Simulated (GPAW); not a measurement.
All by GPAW, LDA, RPA, without spin-orbit coupling, without spin polarisation; meshes and broadenings differ.

**Question.** Order these by electronic dielectric constant ε∞ (mean of the axes), highest first.
A. BaF2 (Fm-3m), 19.9 Å³ an atom
B. KF (Fm-3m), 19.1 Å³ an atom
C. PbF2 (Fm-3m), 17.4 Å³ an atom
D. PbS (Fm-3m), 26.1 Å³ an atom

**Answer.** D (33.32), C (3.36), A (2.32), B (1.99).

For reference: PbF2, ε∞ = 3.36 along the first axis, strongest peak along the first axis at 7.87 eV; BaF2, ε∞ = 2.32 along the first axis, strongest peak along the first axis at 9.68 eV; KF, ε∞ = 1.99 along the first axis, strongest peak along the first axis at 25.49 eV; PbS, ε∞ = 33.32 along the first axis, strongest peak along the first axis at 2.64 eV.

Wall times in the study that this comes from, which may hold more runs than are used here (GPAW, LDA), on shared hosts:

| run | formula | atoms | k-mesh | cutoff | local-field cutoff | hardware | runs | wall time |
| --- | --- | --- | --- | --- | --- | --- | --- | --- |
| SCF | PbF2 | 3 | 7×7×7 | 450 eV | – | 1 thread of Arm Neoverse V1 | 1 | 9.9 s |
| states at fixed density | PbF2 | 3 | 16×16×16 | 450 eV | – | 1 thread of Arm Neoverse V1 | 1 | 4.6 min |
| dielectric function | PbF2 | 3 | 16×16×16 | 450 eV | 30 eV | 1 thread of Arm Neoverse V1 | 1 | 36 s |
| SCF | BaF2 | 3 | 6×6×6 | 500 eV | – | 1 thread of Arm Neoverse V2 | 1 | 6.4 s |
| states at fixed density | BaF2 | 3 | 8×8×8 | 500 eV | – | 1 thread of Arm Neoverse V2 | 1 | 76 s |
| dielectric function | BaF2 | 3 | 8×8×8 | 500 eV | 50 eV | 1 thread of Arm Neoverse V2 | 1 | 11 s |
| SCF | KF | 2 | 7×7×7 | 400 eV | – | 1 thread of Arm Neoverse V1 | 1 | 4.4 s |
| states at fixed density | KF | 2 | 16×16×16 | 400 eV | – | 1 thread of Arm Neoverse V1 | 1 | 71 s |
| dielectric function | KF | 2 | 16×16×16 | 400 eV | 30 eV | 1 thread of Arm Neoverse V1 | 1 | 12 s |
| SCF | PbS | 2 | 7×7×7 | 500 eV | – | 1 thread of Arm Neoverse V1 | 6 | 8.3 to 15 s each |
| states at fixed density | PbS | 2 | 10×10×10 | 500 eV | – | 1 thread of Arm Neoverse V1 | 6 | 99 s to 3.5 min each |
| dielectric function | PbS | 2 | 10×10×10 | 500 eV | 50 eV | 1 thread of Arm Neoverse V1 | 1 | 12 s |

Each time is that of one step. Some steps read the files of earlier runs, which need not all be listed here.
